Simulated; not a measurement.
# Ge_Zn (+1) in a 72-atom cell of ZnO (P6_3mc), part 2 of 2

Aim: the structure, spin and electronic states of Ge_Zn in ZnO (P6_3mc) with charge +1. The model is a cell of 72 host atoms with 1 Zn taken out and 1 Ge put in.

Plane-wave PAW DFT, r2SCAN; relaxation and single points of a defect supercell at fixed charge in a uniform background.

So far: The starting structure; Relaxation, r2SCAN.

**3. Single point**

Level of this step: plane-wave PAW DFT, r2SCAN; single point of a charged defect supercell on the structure relaxed with r2SCAN; PAW set soft_1.

The relaxed structure is kept and the sampling changed to a 2×2×2 shifted mesh. This run also reports how far each state near the gap is spread, and the spin density at the nuclei.

The sampling is now a 2×2×2 shifted mesh.

Contents of qp1_M1.point/input.yaml:

```yaml
crystal:
  checkpoint: "../qp1_M1.relax.run"
  host: checkpoint
total_charge: 1
basis:
  ecutwfc: 500
  xc_grid: 2
hamiltonian:
  xc: r2scan
  pseudopotentials: { kind: paw, paw: { folder: soft_1 } }
kpoints:
  mp_grid: { grid: [2, 2, 2], shift: [0.5, 0.5, 0.5] }
magnetization:
  spin_polarized: true
  initial_magnetization: 1
  spin_locking: { lock_magnetization: hard }
scf:
  occupations: { method: fermi_dirac, width: 0.01 }
  max_iter: 100
output:
  forces: true
  eigenvalues: true
  charged_corrections:
    epsilon: [5.3, 5.3, 5.34]
    static_epsilon: [10.07, 10.07, 10.93]
    defect_position: [0.444444, 0.555556, 0.500209]
  eigenstates: { localisation: true }
  populations: true
  efg: {}
  band_densities: [{ bands: [v1, v1] }, { bands: [c1, c1] }]
  write_density: true
  write_potential: true
  volumetric_format: npy
checkpoint:
  read: "../qp1_M1.relax.run"
  write: "../qp1_M1.point.run"
  compress: false
  write_wavefunctions: false
  write_every: 100000
```

Run with:

```bash
$ dft run input.yaml --threads 4 --pin off --max-ram 15073MiB --backend cpu --events-out ev --progress --plain --runs-dir out
```

Numbers of over 12 decimals in the logs are rounded to 6 here.

Log:

```text
[...]
crystal.checkpoint: the structure is that of <dir>, a `relax` run, at its step 7: its result, under r2scan at a charge of 1 e; 72 atoms read, 0 with a starting moment; crystal.structure_sha256 for this input is
[...]
Crystal: 72 atoms, lattice volume = 850.248 Å³
Basis set: ecut = 500 eV, 21561 PW (Γ), exchange–correlation on 144×144×160 points (8 copies of the dense FFT grid, shifted against one another)
Bands: 397, of which v1, the nominal top of the filled ones, is band 325 counted from 1 (324 counted from 0)
Symmetry: 1 space group operations
[...]
k-points: 4 of 8 (time reversal used)
[...]
Stability of the state it starts from, as read at its close in the collinear treatment: not read, because the mixer in use, unlike msr1, does not test its closes by its own steps (another_mixer); its run was given moments
Starting moments: Σ|m| = 1 μB on 72 of 72 sites; this step starts from the density that it was given
[...]
SCF iter  10: F=-141202.236184 eV  HF=-141202.236184 eV  |F-HF|=4.95e-9  |Δ(HF+E_count)|=   1.91e-8  Δρ=9.01e-7 (↑8.86e-7 ↓9.01e-7)  dr2=1.87e-8  dr2_τ=2.14e-10  dr2_m=3.24e-10  M=1.000 μB ∫|m|=1.027 μB  ethr=1.32e-11  ⟨swp⟩=6.8  Hψ=17282  notcnv=0
SCF 1 converged in 10 iterations: F = -141202.236184 eV  dr2 = 1.87e-8
[...]
this state was not tested for a lower state beside it, because the mixer in use, unlike msr1, does not test its closes by its own steps (another_mixer; see scf.mixing.algorithm and scf.lower_state_search)
SCF converged after 10 iterations
Magnetization: 1.0000 μB (325.0000 up, 324.0000 down)
Absolute magnetization: 1.0384 μB (∫|ρ↑−ρ↓|, with the PAW one-centre terms)
[...]
Per-site moments (μB) at R_I (Å): [(0.00142645, 0.807618), (0.00165215, 0.810617), (0.010714, 0.803872), [... 69 left out ...]
Free energy (F): -141202.236184 eV
[...]
Internal energy: -141202.236184 eV  (E = F + TS)
E sigma→0 (E₀):  -141202.236184 eV
Fermi energy:    9.159965 (↑ 9.805403, ↓ 7.933257) eV
[...]
--- Forces (eV/Å), atoms counted from 1 ---
  atom   1  Zn    -0.01675810    -0.00323654    -0.00399434
  atom   2  Zn     0.00196473    -0.01556680     0.00492027
  [... 6 atoms left out ...]
  atom   9  Zn    -0.02915163    -0.01576800    -0.00184961
  [... 1 atom left out ...]
  atom  11  O      0.04064158     0.03233690     0.00852844
  [... 1 atom left out ...]
  atom  13  Zn    -0.03444945    -0.01469174     0.01797570
  [... 21 atoms left out ...]
  atom  35  O     -0.06797549     0.04191072     0.01959092
  atom  36  O      0.00706157    -0.00196238     0.02157710
  [... 1 atom left out ...]
  atom  38  Ge     0.00336695     0.00126139    -0.00212607
  [... 1 atom left out ...]
  atom  40  O      0.01810538    -0.00181867    -0.09020878
  atom  41  Zn    -0.00349334     0.02651232    -0.01349448
  [... 1 atom left out ...]
  atom  43  O     -0.00306477    -0.06559244     0.01719429
  [... 1 atom left out ...]
  atom  45  Zn    -0.00077978     0.03097350     0.01938806
  [... 27 atoms left out ...]
  max |Σ_I F_I| component: 4.01e-3 eV/Å
--- PAW observables at the nuclei: V_zz in 10²¹ V/m², potentials from the cell's mean, atoms counted from 1 ---
  [... 16 lines on atoms farther from the defect left out ...]
  atom   9  Zn V_zz =    +6.813654   η = 0.0999   by run symmetry: allowed
            electrostatic potential = -3945.663069 V   contact ρ = 169866.522396 e/Å³   contact ρ_s (e/Å³): all electrons +0.724975, valence +0.726467
  [... 2 lines on atoms farther from the defect left out ...]
  atom  11  O  V_zz =    +7.724155   η = 0.0727   by run symmetry: allowed
[...]
atom  13  Zn V_zz =    +5.700640   η = 0.0560   by run symmetry: allowed
[...]
atom  35  O  V_zz =    +7.823090   η = 0.0642   by run symmetry: allowed
[...]
atom  36  O  V_zz =    -0.217400   η = 0.3314   by run symmetry: allowed
[...]
atom  38  Ge V_zz =    +0.377274   η = 0.3188   by run symmetry: allowed
[...]
atom  40  O  V_zz =    +7.638026   η = 0.0043   by run symmetry: allowed
[...]
atom  41  Zn V_zz =    +6.742609   η = 0.1074   by run symmetry: allowed
[...]
atom  43  O  V_zz =    +7.735874   η = 0.0714   by run symmetry: allowed
[...]
atom  45  Zn V_zz =    +5.747008   η = 0.0595   by run symmetry: allowed
[...]
F Makov-Payne    = n/a  (the rows are of the electrons' constant alone; dft place-levels tells what screens the charge)
[...]
--- Band table (eV; the first three rows and the last of 8) ---
[...]
[... further k-points left out ...]
--- Löwdin populations: 72 sites ---
  site symbol       q [e]    m [muB]
     0     Zn     10.5223     0.0116
     1     Zn     10.5263     0.0110
  [... 6 atoms left out ...]
     8     Zn     10.5311     0.0191
  [... 1 atom left out ...]
    10      O      7.0150     0.0157
  [... 1 atom left out ...]
    12     Zn     10.5323     0.0199
  [... 21 atoms left out ...]
    34      O      7.0156     0.0159
    35      O      7.3138     0.0110
  [... 1 atom left out ...]
    37     Ge     12.6352     0.0408
  [... 1 atom left out ...]
    39      O      7.0188     0.0149
    40     Zn     10.5311     0.0191
  [... 1 atom left out ...]
    42      O      7.0152     0.0158
  [... 1 atom left out ...]
    44     Zn     10.5324     0.0199
  [... 27 atoms left out ...]
  spilling = 0.008939 (of n_electrons = 649.000000)
--- Band densities, each state counted as filled ---
  window                                       electrons  max residual (eV)  cut levels
  bands: [v1, v1]                    1.000000 + 1.000000             1.5e-4           0
  bands: [c1, c1]                    1.000000 + 1.000000             1.7e-4           0
```

The job ended after 8.8 min (4 threads of Arm Neoverse V1, shared host; peak memory 8.3 GiB; 33 min of CPU time).

Under r2SCAN at a 2×2×2 shifted mesh the largest force component on this structure is 0.09 eV/Å.

From eigenstates.tsv, first k-point; energies on the run's zero. The participation number counts the atoms that a state is spread over, of 72; bands count from 0.

| spin | band | energy (eV) | occupation | participation | largest share on | share |
| --- | --- | --- | --- | --- | --- | --- |
| down | 318 | 6.531 | 1.00 | 47.5 | O4 | 0.05 |
| down | 319 | 6.596 | 1.00 | 46.7 | O55 | 0.04 |
| down | 320 | 6.609 | 1.00 | 44.8 | O52 | 0.04 |
| down | 321 | 6.630 | 1.00 | 46.8 | O39 | 0.05 |
| down | 322 | 6.745 | 1.00 | 51.9 | O20 | 0.03 |
| down | 323 | 6.847 | 1.00 | 44.5 | O55 | 0.05 |
| down | 324 | 9.475 | 0.00 | 64.7 | Ge38 | 0.03 |
| down | 325 | 10.274 | 0.00 | 50.0 | Ge38 | 0.05 |
| down | 326 | 10.453 | 0.00 | 58.1 | O59 | 0.03 |
| down | 327 | 10.664 | 0.00 | 65.5 | Zn34 | 0.03 |
| down | 328 | 11.245 | 0.00 | 54.9 | O55 | 0.03 |
| up | 319 | 6.579 | 1.00 | 46.6 | O55 | 0.04 |
| up | 320 | 6.592 | 1.00 | 44.6 | O52 | 0.04 |
| up | 321 | 6.612 | 1.00 | 46.8 | O39 | 0.05 |
| up | 322 | 6.728 | 1.00 | 51.9 | O20 | 0.03 |
| up | 323 | 6.831 | 1.00 | 44.4 | O55 | 0.05 |
| up | 324 | 9.423 | 1.00 | 63.1 | Ge38 | 0.04 |
| up | 325 | 10.220 | 0.00 | 49.3 | Ge38 | 0.05 |
| up | 326 | 10.414 | 0.00 | 57.9 | O59 | 0.03 |
| up | 327 | 10.621 | 0.00 | 64.9 | Zn34 | 0.03 |
| up | 328 | 11.201 | 0.00 | 55.0 | O55 | 0.03 |
| up | 329 | 11.353 | 0.00 | 57.7 | O23 | 0.03 |

Löwdin populations of the atoms near the centre, and their excess over far atoms of the same element, which can also hold differences between inequivalent host sites (the log counts sites from 0):

| atom | distance from the centre (Å) | electrons | excess |
| --- | --- | --- | --- |
| Ge38 | 0.01 | 12.635 | - |
| O11 | 1.79 | 7.015 | -0.297 |
| O43 | 1.79 | 7.015 | -0.296 |
| O35 | 1.80 | 7.016 | -0.296 |
| O40 | 1.81 | 7.019 | -0.293 |
| O36 | 3.22 | 7.314 | 0.002 |
| Zn41 | 3.26 | 10.531 | 0.005 |
| Zn9 | 3.26 | 10.531 | 0.005 |

The atoms' spheres hold 0.46 of the 1 μB, none over 0.02 μB.

Contact couplings A = (2/3) μ0 ge μB gN μN ρs / (2S h), for each element's most abundant magnetic isotope:

| atom | isotope | distance from the centre (Å) | contact spin density (e/Å³) | A (MHz) |
| --- | --- | --- | --- | --- |
| Ge38 | 73Ge | 0.01 | 4.00 | -92.6 |
| O35 | 17O | 1.80 | 0.912 | -81.9 |
| O43 | 17O | 1.79 | 0.853 | -76.7 |
| O11 | 17O | 1.79 | 0.849 | -76.2 |
| O40 | 17O | 1.81 | 0.835 | -75.0 |
| O27 | 17O | 4.98 | 0.505 | -45.4 |
| O59 | 17O | 4.98 | 0.504 | -45.3 |
| O51 | 17O | 4.98 | 0.456 | -41.0 |
| Zn30 | 67Zn | 3.29 | 0.984 | 40.9 |
| Zn62 | 67Zn | 3.29 | 0.983 | 40.8 |

Spin density in the ac plane at fractional y = 0.556, through the centre, with atoms of Zn and O and Ge within 0.45 Å of it.

Values in units of 1e-2 e/Å³, 13 rows by 16 columns, each cell a mean:
```
 0.0  0.0  0.0  0.0  0.0  0.0  0.0  0.0  0.0  0.0  0.0  0.0  0.0  0.0  0.0  0.0
 0.0  0.1  0.1  0.1  0.0  0.1  0.1  0.2  0.1  0.0  0.0  0.1  0.1  0.1  0.0  0.0
 0.1  0.0  0.0  0.1  0.2  0.2  0.2  0.2  0.2  0.3  0.2  0.1  0.0  0.1  0.1  0.2
 0.1  0.6  0.8  0.1  0.2  0.1  0.1  0.2  0.1  0.2  0.1  0.2  1.0  0.2  0.1  0.1
 0.0  0.6  0.7  0.0  0.1  0.0  1.0  2.7  0.2  0.1  0.1  0.2  1.0  0.2  0.1  0.1
 0.1  0.0  0.1  0.2  0.1  0.3  0.3  0.2  0.4  0.2  0.1  0.1  0.0  0.1  0.1  0.1
 0.1 -0.1  0.1  0.1  0.0  0.1  0.2 -1.0  0.5  0.0  0.0  0.1 -0.1  0.0  0.1  0.0
 0.1  0.2  0.2  0.1  0.0  0.0  0.4  0.7  0.2  0.0  0.0  0.2  0.2  0.2  0.0  0.0
 0.1  0.1  0.1  0.1  0.1  0.1  0.2  0.2  0.1  0.1  0.2  0.1  0.1  0.1  0.1  0.1
 0.0  0.3  0.3  0.1  0.2  0.1  0.2  0.5  0.1  0.2  0.2  0.1  0.4  0.1  0.1  0.2
 0.1  1.0  1.1  0.0  0.1  0.0  0.6  1.4  0.1  0.1  0.1  0.3  1.5  0.4  0.0  0.1
 0.1  0.1  0.1  0.1  0.1  0.1  0.1  0.1  0.1  0.1  0.1  0.1  0.1  0.1  0.1  0.1
 0.1  0.0  0.0  0.1  0.1  0.1  0.1  0.0  0.1  0.1  0.1  0.1  0.0  0.1  0.1  0.1
```
Columns run along a (9.7 Å), rows up along c (10.4 Å). Atoms in or near the plane, at fractional coordinates: Zn at (0.11, 0.00), O at (0.11, 0.19), Zn at (0.11, 0.50), O at (0.11, 0.69), Zn at (0.44, 0.00), O at (0.44, 0.19), Ge at (0.44, 0.50), O at (0.44, 0.67), Zn at (0.78, 0.00), O at (0.78, 0.19), Zn at (0.78, 0.50), O at (0.78, 0.69).

Electrostatic potential energy in the ac plane at fractional y = 0.556, through the centre, with atoms of Zn and O and Ge within 0.45 Å of it. With pseudopotentials it is smooth inside the atoms' cores, unlike the true potential.

Ten even steps from '0' (-48 eV) to '9' (11 eV), each cell a mean:
```
840026999840026999840026999
985569999985569999986569999
999999999999999999999999999
999999999999999999999999999
999999999999999999999999999
998899888999999988998899888
974359989985469988973359988
963148999962148999962148999
996579999983359999996579999
998889999987679999998789999
852248999865557999963137999
720016999756656899840005999
830027999855656899851016999
975579999976568999986568999
999999999998899999999999999
999999999999999999999999999
999999999999999999999999999
998899888998899988998799988
973249988973358988973258988
973148999972148999962148999
996579999996579999996579999
998889999998889999998789999
963248999963248999963248999
830016999830015999830015999
```
Columns run along a (9.7 Å; values clipped at the 3rd and 97th percentile), rows up along c (10.4 Å). Atoms in or near the plane, at fractional coordinates: Zn at (0.11, 0.00), O at (0.11, 0.19), Zn at (0.11, 0.50), O at (0.11, 0.69), Zn at (0.44, 0.00), O at (0.44, 0.19), Ge at (0.44, 0.50), O at (0.44, 0.67), Zn at (0.78, 0.00), O at (0.78, 0.19), Zn at (0.78, 0.50), O at (0.78, 0.69).

Valence density in the ac plane at fractional y = 0.556, through the centre, with atoms of Zn and O and Ge within 0.45 Å of it. It is the smooth field of the valence electrons, not physical close to the nuclei.

Ten steps, logarithmic in the rise over the least value, from '_' (0 e/Å³) to '@' (30 e/Å³), each cell a mean:
```
..--##%%++::........--##%%++::........--##%%++::......
....::--::............::--::............::--::........
______________________________________________________
______________________________________________________
______________________________________________________
....::--::........__........____........::--::........
..--++**==::....__..::==++--::........--++**==::......
..--****++::..____..--****++::..____..==****++::..____
__::====--..______..--++++==::________::====--..______
__..::::..__________..----::..________..::::..________
__::++++--..________::++**==..________::==**==..______
..==@@@@**::__......==%%@@##::....__..--%%@@##--..____
..--##%%++......::::--##%%**::::::....--**%%**::......
....::--........::....::--::....::......::--::........
______________....____________....____________________
______________________________________________________
______________________________________________________
....::--::............::--::............::--::........
..--++**++::........--++**==::........--++**==::......
..--****++::..____..--****++::..____..--****++::..____
__::====--..________::====--..________::====--..______
__..::::..__________..::::..__________..::::..________
__::==++--..________::==++--..________::==++--..______
..==%%@@**::______..--%%@@##::..____..==%%@@**::..____
```
Columns run along a (9.7 Å), rows up along c (10.4 Å). Atoms in or near the plane, at fractional coordinates: Zn at (0.11, 0.00), O at (0.11, 0.19), Zn at (0.11, 0.50), O at (0.11, 0.69), Zn at (0.44, 0.00), O at (0.44, 0.19), Ge at (0.44, 0.50), O at (0.44, 0.67), Zn at (0.78, 0.00), O at (0.78, 0.19), Zn at (0.78, 0.50), O at (0.78, 0.69).

From the caveats of place-levels on the r2SCAN run of this state at a 2×2×2 shifted mesh, each cut to its opening words:

- charge +1 (1 μB): how wide its charge is, is not read beside other atoms or cores, and a band state would take no correction
- charge +1 (1 μB): a band-filling correction moves a carrier to the host's band edge, which changes its energy by -0.391 eV
- charge +1 (1 μB): its alignment with the host at atomic sites is doubtful: the mean over the far sites moves by -0.0649 eV from their farther parts to their nearer, more than [...]
- charge +1 (1 μB): its moments are held at its close (magnetization.spin_locking), by a field of 0.263 eV a Bohr magneton, and its energy and levels are of the state that this [...]
- charge +1 (1 μB): flagged: stability check not made

**4. Results**

| Property | Result |
| --- | --- |
| charge | +1 |
| total moment | 1.00 μB, locked in the input |
| energy gained in the first finished relaxation of this state as set up | 1.94 eV, from the randomly displaced start |
| largest displacement from the ideal sites | 0.18 Å |
| neighbours of Ge38 | O 1.79, O 1.80, O 1.80, O 1.80, O 3.23, Zn 3.25, Zn 3.26, Zn 3.26, Zn 3.27, Zn 3.27, Zn 3.27, Zn 3.28, Zn 3.28, Zn 3.28 Å |
| move of Ge38 off its site | 0.01 Å |
| states at the filling edge | highest filled above lowest empty |

What this shows: At charge +1 the cell relaxes by 1.94 eV from its start (a figure that depends in part on that start) in its first finished relaxation; after the last one (r2SCAN) atoms stand up to 0.18 Å from the ideal sites. place-levels (r2SCAN) holds charge +1 at 1 μB, and puts (+2/+1) at 1.27 eV (with band filling) and (+1/0) at 2.62 eV (with band filling) (no change of the lowest state) above the valence top, with a gap of 1.23 eV. The energy fell by 1.944 eV from the randomly displaced start; against the sites as typed, O11 ends farthest off, by 0.18 Å, once the mean shift is taken out. Against a neutral run at the same places, place-levels reads the difference in charge as wide (2.94 Å where it is widest against the cell, wide from 1.46 Å); the carrier so read can be that of either run. Under r2SCAN at a 2×2×2 shifted mesh, the highest filled level lies above the lowest empty one, over k-points or spin channels, under a smearing of 0.01 eV. Under r2SCAN at a 2×2×2 shifted mesh, the place-levels run that reads this state adds a band-filling term of -0.39 eV, which it does where it finds carriers beyond a band edge of the host. Under r2SCAN the spin or a carrier reads as spread out; as far as it is, those hyperfine couplings shrink as the cell grows and aren't those of a centre alone. What this leaves open: r2SCAN makes the gap too small and tends to spread out bound carriers.

[Logs are printed without paths, hosts, clocks, repeated set-up lines and the standing remarks that a program may print on its own settings, such as how far it seeks lower states.]

[Hosts, paths, dates, database ids (printed as entryN), source tags and the programs' standing remarks are cut or masked in the printed files.]

[A defect's name tells the site on which it was built; relaxed atoms can leave that site.]

[For some hosts the program warned that the k-mesh of the response run may be too coarse for force constants and the static dielectric constant; such warnings are not shown here.]
